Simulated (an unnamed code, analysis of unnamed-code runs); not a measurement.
**V_Cl (0) in a 36-atom cell of AlClO (Pmmn)**

One charge state (0) of a vacancy in AlClO (Pmmn), run in a cell of 36 host atoms with 1 Cl taken out.

Method: plane-wave PAW DFT, PBEsol; relaxation and single points of a defect supercell, in the unnamed code.

### Step 1. Starting point

The cell holds 35 atoms: 12 Al, 11 Cl and 12 O. Cell: a = 9.417 Å, b = 7.924 Å, c = 8.287 Å, α = 90.0°, β = 90.0°, γ = 66.7°. It derives from AlClO (space group Pmmn). Nearest the centre at fractional (0.500, 0.500, 0.698): Al13 at 2.30 Å, Al24 at 2.30 Å, O23 at 2.89 Å, Cl6 at 3.14 Å, Cl29 at 3.14 Å, O20 at 3.20 Å, O10 at 3.20 Å, O32 at 3.20 Å.

As a file:

```xyz
35
Lattice="9.4166 0.0000 0.0000 3.1389 7.2757 0.0000 0.0000 0.0000 8.2875" Properties=species:S:1:pos:R:3 pbc="T T T"
Al    1.5694    3.6379    7.4646
Al    1.5694    0.0000    7.4646
Al    3.1389    5.4568    0.8229
Al    3.1389    1.8189    0.8229
Cl    0.0000    0.0000    5.7877
Cl    3.1389    3.6379    5.7877
Cl    1.5694    1.8189    2.4998
Cl    4.7083    5.4568    2.4998
O     1.5694    1.8189    7.8999
O     4.7083    5.4568    7.8999
O     0.0000    0.0000    0.3876
O     3.1389    3.6379    0.3876
Al    4.7083    3.6379    7.4646
Al    4.7083    0.0000    7.4646
Al    6.2777    5.4568    0.8229
Al    6.2777    1.8189    0.8229
Cl    3.1389    0.0000    5.7877
Cl    4.7083    1.8189    2.4998
Cl    7.8471    5.4568    2.4998
O     4.7083    1.8189    7.8999
O     7.8471    5.4568    7.8999
O     3.1389    0.0000    0.3876
O     6.2777    3.6379    0.3876
Al    7.8471    3.6379    7.4646
Al    7.8471    0.0000    7.4646
Al    9.4166    5.4568    0.8229
Al    9.4166    1.8189    0.8229
Cl    6.2777    0.0000    5.7877
Cl    9.4166    3.6379    5.7877
Cl    7.8471    1.8189    2.4998
Cl   10.9860    5.4568    2.4998
O     7.8471    1.8189    7.8999
O    10.9860    5.4568    7.8999
O     6.2777    0.0000    0.3876
O     9.4166    3.6379    0.3876
```

The host's dielectric constants go in as inputs: (3.43, 2.94, 3.12) for the electrons alone, (9.45, 5.08, 4.65) with the ions, computed on the host (DFPT, PBEsol, on the LDA cell), and a cell off the functional's own equilibrium shifts the ionic part.

The cell's shortest repeat is 7.9 Å.

The run is spin-polarised, with the moment locked to 1 μB.

### Step 2. Relaxation, PBEsol

Random displacements of about 0.08 Å break the site symmetry at the start, so that the relaxation can reach a distorted minimum if there is one. Forces are taken at the zone centre alone. The electron count is odd, so at least one spin is unpaired; this run locks the moment at 1 μB.

q0_M1.relax_smeared/input.yaml

```yaml
crystal:
  lattice:
    - [3.13885122, 0.0, 0.0]
    - [3.13885122, 7.27573412, 0.0]
    - [0.0, 0.0, 8.28747699]
  atoms:
    - { symbol: Al, position: [0.0, 0.5, 0.90070797] }
    - { symbol: Al, position: [0.5, 0.0, 0.90070797] }
    - { symbol: Al, position: [0.25, 0.75, 0.09929203] }
    - { symbol: Al, position: [0.75, 0.25, 0.09929203] }
    - { symbol: Cl, position: [0.0, 0.0, 0.69836152] }
    - { symbol: Cl, position: [0.5, 0.5, 0.69836152] }
    - { symbol: Cl, position: [0.25, 0.25, 0.30163848] }
    - { symbol: Cl, position: [0.75, 0.75, 0.30163848] }
    - { symbol: O, position: [0.25, 0.25, 0.95323127] }
    - { symbol: O, position: [0.75, 0.75, 0.95323127] }
    - { symbol: O, position: [0.0, 0.0, 0.04676873] }
    - { symbol: O, position: [0.5, 0.5, 0.04676873] }
  supercell: [3, 1, 1]
  defects: [{ vacancy: 17 }]
basis:
  ecutwfc: 420
  xc_grid: 2
hamiltonian:
  xc: pbesol
kpoints:
  mp_grid: { grid: [1, 1, 1] }
magnetization:
  spin_polarized: true
  initial_magnetization: 1
  spin_locking: { lock_magnetization: hard }
scf:
  occupations: { method: fermi_dirac, width: 0.01 }
  max_iter: 80
output:
  forces: true
  charged_corrections: { epsilon: [3.43, 2.94, 3.12], static_epsilon: [9.45, 5.08, 4.65] }
relax:
  f_tol: 0.01
  max_steps: 80
  random_displacement: { amplitude: 0.08, seed: 8 }
checkpoint:
  write: "../q0_M1.relax_smeared.run"
  compress: false
  write_wavefunctions: true
  write_every: 100000
```

The run is started by

```
$ dft run input.yaml --threads 4 --pin off --max-ram 7536MiB --backend cpu --events-out ev --progress --plain --runs-dir out
```

Numbers of over 12 decimals in the logs are rounded to 6 here.

The log of the run:

```text
[... repeated set-up lines and file paths are left out, and long positions are rounded to six places ...]
Engine: dft, x86_64-unknown-linux-gnu
Pseudopotentials: kind: paw
Pseudopotential: Al, paw, valence charge 3, recommended cutoff 420 eV (normal), Al.paw
Pseudopotential: Cl, paw, valence charge 7, recommended cutoff 420 eV (normal), Cl.paw
Pseudopotential: O, paw, valence charge 6, recommended cutoff 420 eV (normal), O.paw
Functional definition: PBEsol
  exchange = pbesol_x
  correlation = pbesol_c
Crystal: 35 atoms, lattice volume = 567.794 Å³
Basis set: ecut = 420 eV, 11065 PW (Γ), exchange–correlation on 128×108×120 points (8 copies of the dense FFT grid, shifted against one another)
Bands: 128, of which v1, the nominal top of the filled ones, is band 93 counted from 1 (92 counted from 0)
Symmetry: 1 space group operations
k-points: 1
Non-local potential: Al, projectors of the file, l = 0: 2, l = 1: 2, l = 2: 1
Non-local potential: Cl, projectors of the file, l = 0: 2, l = 1: 2, l = 2: 2
Non-local potential: O, projectors of the file, l = 0: 2, l = 1: 2, l = 2: 1
PAW form: soft (Blöchl's): semilocal exchange-correlation on the pseudo side does not see the compensation charge
PAW frozen core: Al, regenerated for the run's functional, and the local potential with it (the file was generated under x = pbe(κ = 0.804, μ = 0.219515), c = pbe(β = 0.066725))
PAW frozen core: Cl, regenerated for the run's functional, and the local potential with it (the file was generated under x = pbe(κ = 0.804, μ = 0.219515), c = pbe(β = 0.066725))
PAW frozen core: O, regenerated for the run's functional, and the local potential with it (the file was generated under x = pbe(κ = 0.804, μ = 0.219515), c = pbe(β = 0.066725))
PAW one-centre angular grid: Al, 110 points (default); XC on 64 Gauss nodes
PAW one-centre angular grid: Cl, 110 points (default); XC on 64 Gauss nodes
PAW one-centre angular grid: O, 110 points (default); XC on 64 Gauss nodes
Initial density: superposition of atomic densities (chi_scale 0.1, normalization cell, long waves kept (reshape's long-wave potential 0.18 eV rms))
Starting moments: Σ|m| = 1 μB on 35 of 35 sites
Initial wavefunctions: pseudopotential atomic-orbital guess
Functional: x = pbesol(κ = 0.804, μ = 0.123457), c = pbesol(β = 0.046)
SCF iter   1: F=—  HF=-24754.734858 eV  |F-HF|=—  |Δ(HF+E_count)|=         —  Δρ=3.84e-2 (↑3.72e-2 ↓3.84e-2)  dr2=4.10e1  dr2_m=8.28e-2  M=1.000 μB ∫|m|=1.006 μB  β_m=0.30  ethr=3.10e-3  ⟨swp⟩=7.0  Hψ=1238  notcnv=0  defer=28
preconditioner: auto → Resta (q_TF=auto, 2.263 Å⁻¹)  ε∞=3.2  [insulator: Δε(μ)=2.206 eV  Ē_g=13.208 eV  σ=0.010 eV  W_gap=1.00  n_scr=108 (ndim 8)  ℏωp=19.8 eV  f_vac=0.092  D(μ)=0.00/eV (n_scr^D=0)  ε∞_Penn≈3.2]
spin=Collinear: Resta preconditioning applied to the charge; magnetization (m = ρ↑ − ρ↓) channel mixes plain (no charge-response kernel on spin).
SCF iter   2: F=—  HF=-24746.011124 eV  |F-HF|=—  |Δ(HF+E_count)|=    8.72e0  Δρ=1.78e-2 (↑1.69e-2 ↓1.78e-2)  dr2=9.40e0  dr2_m=4.51e-2  M=1.000 μB ∫|m|=1.010 μB  β_m=0.41  ethr=3.10e-3  ⟨swp⟩=3.0  Hψ=503  notcnv=0  defer=58
SCF iter   3: F=—  HF=-24743.696558 eV  |F-HF|=—  |Δ(HF+E_count)|=    2.31e0  Δρ=8.35e-3 (↑8.27e-3 ↓8.35e-3)  dr2=1.06e0  dr2_m=9.53e-3  M=1.000 μB ∫|m|=1.023 μB  β_m=0.63  ethr=3.10e-3  ⟨swp⟩=3.0  Hψ=454  notcnv=0  defer=58
SCF iter   4: F=—  HF=-24743.480693 eV  |F-HF|=—  |Δ(HF+E_count)|=   2.16e-1  Δρ=1.35e-3 (↑1.35e-3 ↓1.27e-3)  dr2=2.80e-2  dr2_m=1.43e-4  M=1.000 μB ∫|m|=1.037 μB  β_m=0.70  ethr=5.71e-4  ⟨swp⟩=5.0  Hψ=436  notcnv=0  defer=58
SCF iter   5: F=—  HF=-24743.488121 eV  |F-HF|=—  |Δ(HF+E_count)|=   7.43e-3  Δρ=3.56e-4 (↑3.42e-4 ↓3.56e-4)  dr2=2.27e-3  dr2_m=1.66e-5  M=1.000 μB ∫|m|=1.037 μB  β_m=0.78  ethr=1.51e-5  ⟨swp⟩=6.0  Hψ=510  notcnv=0  defer=58
SCF iter   6: F=—  HF=-24743.491794 eV  |F-HF|=—  |Δ(HF+E_count)|=   3.67e-3  Δρ=2.04e-4 (↑2.04e-4 ↓2.04e-4)  dr2=7.62e-4  dr2_m=2.24e-6  M=1.000 μB ∫|m|=1.037 μB  β_m=0.74  ethr=1.23e-6  ⟨swp⟩=3.5  Hψ=436  notcnv=0  defer=58
SCF iter   7: F=—  HF=-24743.492004 eV  |F-HF|=—  |Δ(HF+E_count)|=   2.10e-4  Δρ=6.63e-5 (↑6.63e-5 ↓6.48e-5)  dr2=1.02e-4  dr2_m=1.32e-7  M=1.000 μB ∫|m|=1.037 μB  β_m=0.72  ethr=4.12e-7  ⟨swp⟩=2.5  Hψ=417  notcnv=0  defer=58
SCF iter   8: F=—  HF=-24743.492058 eV  |F-HF|=—  |Δ(HF+E_count)|=   5.37e-5  Δρ=1.50e-5 (↑1.50e-5 ↓1.50e-5)  dr2=7.55e-6  dr2_m=3.85e-8  M=1.000 μB ∫|m|=1.037 μB  β_m=0.86  ethr=5.51e-8  ⟨swp⟩=2.5  Hψ=378  notcnv=0  defer=58
SCF iter   9: F=-24743.492072 eV  HF=-24743.492073 eV  |F-HF|=9.25e-7  |Δ(HF+E_count)|=   1.47e-5  Δρ=1.07e-5 (↑1.05e-5 ↓1.07e-5)  dr2=1.98e-6  dr2_m=3.02e-9  M=1.000 μB ∫|m|=1.037 μB  ethr=1.35e-9  ⟨swp⟩=5.0  Hψ=791  notcnv=0
SCF 1 converged in 9 iterations: F = -24743.492072 eV  dr2 = 1.98e-6
  greatest PAW one-centre occupation: 0.909 electrons in one spin orbital (limit 2), on the Cl atom at site 28 (counted from 0), in its partial waves of l = 0
relax step   1: F+E_penalty+E_count = -24743.49207196 eV  Δ(F+E_penalty+E_count) = +0.000e0 eV  max|allowed force component| = 2.502e0 eV/Å  Δτ_max = 0.0000 Å  (9 SCF iters, dr2 threshold 2.50e-6 eV, accepted)
[... the SCF cycles and remarks between the steps are left out from here to the last step ...]
relax step   2: F+E_penalty+E_count = -24744.40631576 eV  Δ(F+E_penalty+E_count) = -9.142e-1 eV  max|allowed force component| = 1.846e0 eV/Å  Δτ_max = 0.1236 Å  (5 SCF iters, dr2 threshold 1.00e-4 eV, accepted)
relax step   3: F+E_penalty+E_count = -24744.84041346 eV  Δ(F+E_penalty+E_count) = -4.341e-1 eV  max|allowed force component| = 3.111e-1 eV/Å  Δτ_max = 0.2000 Å  (6 SCF iters, dr2 threshold 1.00e-4 eV, accepted)
relax step   4: F+E_penalty+E_count = -24744.89840608 eV  Δ(F+E_penalty+E_count) = -5.799e-2 eV  max|allowed force component| = 1.708e-1 eV/Å  Δτ_max = 0.1345 Å  (6 SCF iters, dr2 threshold 6.05e-6 eV, accepted)
relax step   5: F+E_penalty+E_count = -24744.90358253 eV  Δ(F+E_penalty+E_count) = -5.176e-3 eV  max|allowed force component| = 2.833e-2 eV/Å  Δτ_max = 0.0226 Å  (6 SCF iters, dr2 threshold 1.82e-6 eV, accepted)
SCF iter   1: F=—  HF=-24744.902987 eV  |F-HF|=—  |Δ(HF+E_count)|=         —  Δρ=6.10e-5 (↑5.73e-5 ↓6.10e-5)  dr2=7.69e-5  dr2_m=1.67e-6  M=1.000 μB ∫|m|=1.037 μB  β_m=0.30  ethr=3.55e-7  ⟨swp⟩=4.5  Hψ=617  notcnv=0  defer=62
SCF iter   2: F=—  HF=-24744.903777 eV  |F-HF|=—  |Δ(HF+E_count)|=   7.90e-4  Δρ=4.32e-5 (↑4.07e-5 ↓4.32e-5)  dr2=3.89e-5  dr2_m=9.00e-7  M=1.000 μB ∫|m|=1.037 μB  β_m=0.65  ethr=4.16e-8  ⟨swp⟩=1.0  Hψ=296  notcnv=0  defer=62
SCF iter   3: F=—  HF=-24744.903766 eV  |F-HF|=—  |Δ(HF+E_count)|=   1.08e-5  Δρ=8.12e-6 (↑8.09e-6 ↓8.12e-6)  dr2=1.16e-6  dr2_m=8.47e-9  M=1.000 μB ∫|m|=1.037 μB  β_m=0.65  ethr=2.10e-8  ⟨swp⟩=2.0  Hψ=329  notcnv=0  defer=62
SCF iter   4: F=—  HF=-24744.903766 eV  |F-HF|=—  |Δ(HF+E_count)|=   1.80e-7  Δρ=3.41e-6 (↑3.28e-6 ↓3.41e-6)  dr2=2.36e-7  dr2_m=1.46e-9  M=1.000 μB ∫|m|=1.037 μB  β_m=0.69  ethr=6.26e-10  ⟨swp⟩=2.0  Hψ=379  notcnv=0  defer=62
SCF iter   5: F=-24744.903766 eV  HF=-24744.903766 eV  |F-HF|=1.29e-8  |Δ(HF+E_count)|=   1.85e-8  Δρ=1.27e-6 (↑1.27e-6 ↓1.23e-6)  dr2=3.76e-8  dr2_m=1.42e-10  M=1.000 μB ∫|m|=1.037 μB  ethr=5.41e-11  ⟨swp⟩=4.0  Hψ=760  notcnv=0
SCF 6 converged in 5 iterations: F = -24744.903766 eV  dr2 = 3.76e-8
relax step   6: F+E_penalty+E_count = -24744.90376563 eV  Δ(F+E_penalty+E_count) = -1.831e-4 eV  max|allowed force component| = 2.184e-3 eV/Å  Δτ_max = 0.0026 Å  (5 SCF iters, accepted)
NSCF: frozen V_eff on 1 k-points
the band table was solved once a step of the walk had ended and its energy, with any forces and stress, was formed, with the checks that follow a solve (1592 applications of the Hamiltonian). They found nothing against the state; [...]
SCF converged after 5 iterations
Magnetization: 1.0000 μB (93.0000 up, 92.0000 down)
Absolute magnetization: 1.0406 μB (∫|ρ↑−ρ↓|, with the PAW one-centre terms)
Spin contamination: 0.0020 ħ² per cell (⟨S²⟩ above its minimum at these occupations)
Per-site moments (μB) at R_I (Å): [(0.00231434, 0.769820), (0.000517751, 0.771126), (0.000855613, 0.770345), [... 32 left out ...]
Free energy (F): -24744.903766 eV
Harris-Foulkes:  -24744.903766 eV  (|F-HF|=1.29e-8)
Internal energy: -24744.903766 eV  (E = F + TS)
E sigma→0 (E₀):  -24744.903766 eV
Fermi energy:    6.401528 (↑ 7.235416, ↓ 4.789870) eV
--- Per-component energies (eV) ---
  E_band       = -567.784522
  E_kinetic    = 4226.357393
  E_local      = -12354.541041  (includes V_loc(G=0)·N_el)
  E_nonlocal   = 1006.128898
  E_hartree    = 4919.599235
  E_xc         = -2534.989793
  E_vxc        = -2837.305546  (∫ρ·V_xc dr)
  E_paw        = -14349.282854  (= ΣΔE_a)
  E_vpaw       = -447.648654  (= ΣTr[D̂ρ^β])
  E_aug_tail   = 0.030890  (compensation charges beyond the density's cutoff)
  E_ewald      = -5659.722370
  E_core_change = 1.515876  (= ΣΔE_core)
  E_smearing   = -0.000000  (= −TS)
  E_closure    = 0.000000  (closes the sum)
  Σ components = -24744.903766   (vs F -24744.903766, Δ=0.00e0)
--- Forces (eV/Å), atoms counted from 1 ---
  atom   1  Al     0.00023891     0.00007588     0.00141061
  atom   2  Al    -0.00000125     0.00108208     0.00082129
  atom   3  Al    -0.00149480     0.00023989    -0.00125141
  atom   4  Al    -0.00190027     0.00029944    -0.00093756
  atom   5  Cl    -0.00022327    -0.00012367     0.00024866
  atom   6  Cl     0.00074652    -0.00006118     0.00168876
  atom   7  Cl     0.00004296    -0.00024470    -0.00134056
  atom   8  Cl     0.00053599    -0.00034200    -0.00047366
  atom   9  O     -0.00065624     0.00055146     0.00125689
  atom  10  O     -0.00096965    -0.00148119     0.00001234
  atom  11  O      0.00016905     0.00021763    -0.00119145
  atom  12  O     -0.00045109     0.00040117    -0.00056722
  atom  13  Al    -0.00122190     0.00037936     0.00098310
  atom  14  Al    -0.00050549     0.00013848     0.00218532
  atom  15  Al    -0.00007531    -0.00066753    -0.00038962
  atom  16  Al    -0.00033913     0.00049386    -0.00069967
  atom  17  Cl     0.00037690     0.00013628     0.00089546
  atom  18  Cl     0.00003998     0.00039123    -0.00042943
  atom  19  Cl    -0.00016804    -0.00026354    -0.00075818
  atom  20  O     -0.00063173     0.00182922     0.00074254
  atom  21  O      0.00080017    -0.00186056     0.00036858
  atom  22  O      0.00018430    -0.00015896    -0.00172178
  atom  23  O      0.00038951     0.00008303    -0.00101725
  atom  24  Al     0.00154786    -0.00038724     0.00217980
  atom  25  Al     0.00023077    -0.00113940     0.00114164
  atom  26  Al     0.00215045    -0.00006847    -0.00087159
  atom  27  Al     0.00208887    -0.00039781    -0.00095583
  atom  28  Cl    -0.00011813    -0.00028414     0.00058226
  atom  29  Cl    -0.00116961    -0.00007960     0.00171974
  atom  30  Cl    -0.00041884     0.00051835    -0.00050570
  atom  31  Cl    -0.00048537    -0.00009614    -0.00114303
  atom  32  O      0.00087622     0.00159111    -0.00028600
  atom  33  O      0.00051417    -0.00072643     0.00088917
  atom  34  O     -0.00003969     0.00046001    -0.00163459
  atom  35  O     -0.00006547    -0.00048530    -0.00091350
  max |Σ_I F_I| component: 3.81e-5 eV/Å
--- Band table (eV) ---
  k-point 0 ↑: bands = ["-16.2632", "-15.4047", "-15.3960", "-15.0958", [... 120 left out ...] "12.9315", "13.0151", "13.0736", "13.1652"]
  k-point 0 ↓: bands = ["-16.2461", "-15.3871", "-15.3799", "-15.0687", [... 120 left out ...] "12.9853", "13.0626", "13.1878", "13.2861"]
--- Relaxed structure (6 steps of the walk, 6 accepted, 0 SCFs on fresh bases) ---
  F+E_penalty+E_count = -24744.90376563 eV   max|allowed force component| = 2.184e-3 eV/Å
  atoms:
    - { symbol: Al, position: [-0.001330, 0.500465, 0.897159] }
    - { symbol: Al, position: [0.165554, 0.000672, 0.900250] }
    - { symbol: Al, position: [0.082451, 0.750101, 0.097983] }
    - { symbol: Al, position: [0.248412, 0.251899, 0.098651] }
    - { symbol: Cl, position: [-0.001332, 0.000478, 0.697911] }
    - { symbol: Cl, position: [0.173276, 0.500088, 0.696344] }
    - { symbol: Cl, position: [0.080862, 0.253097, 0.299792] }
    - { symbol: Cl, position: [0.246904, 0.753320, 0.302559] }
    - { symbol: O, position: [0.081726, 0.251295, 0.950608] }
    - { symbol: O, position: [0.250076, 0.751151, 0.954028] }
    - { symbol: O, position: [-0.001333, 0.000468, 0.045616] }
    - { symbol: O, position: [0.166176, 0.500696, 0.044731] }
    - { symbol: Al, position: [0.336834, 0.500444, 0.902934] }
    - { symbol: Al, position: [0.498673, 0.000462, 0.901175] }
    - { symbol: Al, position: [0.414372, 0.752970, 0.101608] }
    - { symbol: Al, position: [0.582970, 0.247955, 0.101609] }
    - { symbol: Cl, position: [0.334433, -0.005566, 0.698112] }
    - { symbol: Cl, position: [0.415011, 0.249487, 0.302693] }
    - { symbol: Cl, position: [0.582342, 0.751408, 0.302697] }
    - { symbol: O, position: [0.417304, 0.249850, 0.954231] }
    - { symbol: O, position: [0.580031, 0.751073, 0.954233] }
    - { symbol: O, position: [0.330996, 0.002418, 0.047002] }
    - { symbol: O, position: [0.498662, 0.500462, 0.053598] }
    - { symbol: Al, position: [0.660491, 0.500485, 0.902894] }
    - { symbol: Al, position: [0.831784, 0.000258, 0.900243] }
    - { symbol: Al, position: [0.748925, 0.749021, 0.098649] }
    - { symbol: Al, position: [0.914878, 0.250838, 0.097976] }
    - { symbol: Cl, position: [0.662903, 0.006497, 0.698111] }
    - { symbol: Cl, position: [0.824088, 0.500856, 0.696333] }
    - { symbol: Cl, position: [0.750438, 0.247601, 0.302557] }
    - { symbol: Cl, position: [0.916465, 0.747871, 0.299792] }
    - { symbol: O, position: [0.747259, 0.249781, 0.954026] }
    - { symbol: O, position: [0.915619, 0.749636, 0.950612] }
    - { symbol: O, position: [0.666342, -0.001496, 0.046996] }
    - { symbol: O, position: [0.831168, 0.500234, 0.044722] }
```

It took 12 s on 4 threads of Intel Xeon Platinum 8488C (Sapphire Rapids), shared host; peak memory 0.84 GiB.

The steps of the relaxation:

```
step  energy less that of the first step (eV)  largest force component (eV/Å)
   1                                   0.0000                          2.5024
   2                                  -0.9142                          1.8462
   3                                  -1.3483                          0.3111
   4                                  -1.4063                          0.1708
   5                                  -1.4115                          0.0283
   6                                  -1.4117                          0.0022
```

The atoms that moved most (Å, from the sites as typed, ahead of the random displacement, the mean shift of all atoms taken out):

```
atom      dx      dy      dz  length
 Cl6   0.074  -0.003  -0.016   0.075
Cl29  -0.073   0.003  -0.016   0.075
 O23   0.000   0.000   0.057   0.057
Al24  -0.046   0.000   0.019   0.049
Al13   0.045   0.000   0.019   0.049
Cl28  -0.004   0.044  -0.001   0.044
Cl17   0.004  -0.044  -0.001   0.044
 Al1   0.000   0.000  -0.029   0.029
```

The relaxed structure:

```xyz
35
Lattice="9.4166 0.0000 0.0000 3.1389 7.2757 0.0000 0.0000 0.0000 8.2875" Properties=species:S:1:pos:R:3 pbc="T T T"
Al    1.5584    3.6413    7.4352
Al    1.5611    0.0049    7.4608
Al    3.1309    5.4575    0.8120
Al    3.1299    1.8328    0.8176
Cl   -0.0110    0.0035    5.7839
Cl    3.2014    3.6385    5.7709
Cl    1.5559    1.8415    2.4845
Cl    4.6895    5.4810    2.5074
O     1.5584    1.8284    7.8781
O     4.7126    5.4652    7.9065
O    -0.0111    0.0034    0.3780
O     3.1364    3.6429    0.3707
Al    4.7426    3.6411    7.4830
Al    4.6972    0.0034    7.4685
Al    6.2654    5.4784    0.8421
Al    6.2679    1.8041    0.8421
Cl    3.1317   -0.0405    5.7856
Cl    4.6911    1.8152    2.5086
Cl    7.8422    5.4670    2.5086
O     4.7138    1.8178    7.9082
O     7.8194    5.4646    7.9082
O     3.1244    0.0176    0.3895
O     6.2666    3.6412    0.4442
Al    7.7905    3.6414    7.4827
Al    7.8334    0.0019    7.4607
Al    9.4034    5.4497    0.8176
Al    9.4023    1.8250    0.8120
Cl    6.2627    0.0473    5.7856
Cl    9.3322    3.6441    5.7708
Cl    7.8437    1.8015    2.5074
Cl   10.9774    5.4413    2.4845
O     7.8206    1.8173    7.9065
O    10.9750    5.4542    7.8782
O     6.2699   -0.0109    0.3895
O     9.3969    3.6396    0.3706
```

The largest force component ends at 0.0022 eV/Å, within the tolerance of 0.01 eV/Å. The energy fell by 1.41 eV, counted from the randomly displaced start.

The atoms nearest to the centre after the run:

```
atom  distance (Å)
Al24         2.272
Al13         2.287
 O23         2.944
Cl29         3.055
 Cl6         3.076
 O32         3.191
 O21         3.195
 O20         3.202
 O10         3.206
```

[end of part 1 of 2]

[Logs are printed without paths, hosts, clocks, repeated set-up lines and the standing remarks that a program may print on its own settings, such as how far it seeks lower states.]

[Hosts, paths, dates, database ids (printed as entryN), source tags and the programs' standing remarks are cut or masked in the printed files.]

[A defect's name tells the site on which it was built; relaxed atoms can leave that site.]

[For some hosts the program warned that the k-mesh of the response run may be too coarse for force constants and the static dielectric constant; such warnings are not shown here.]
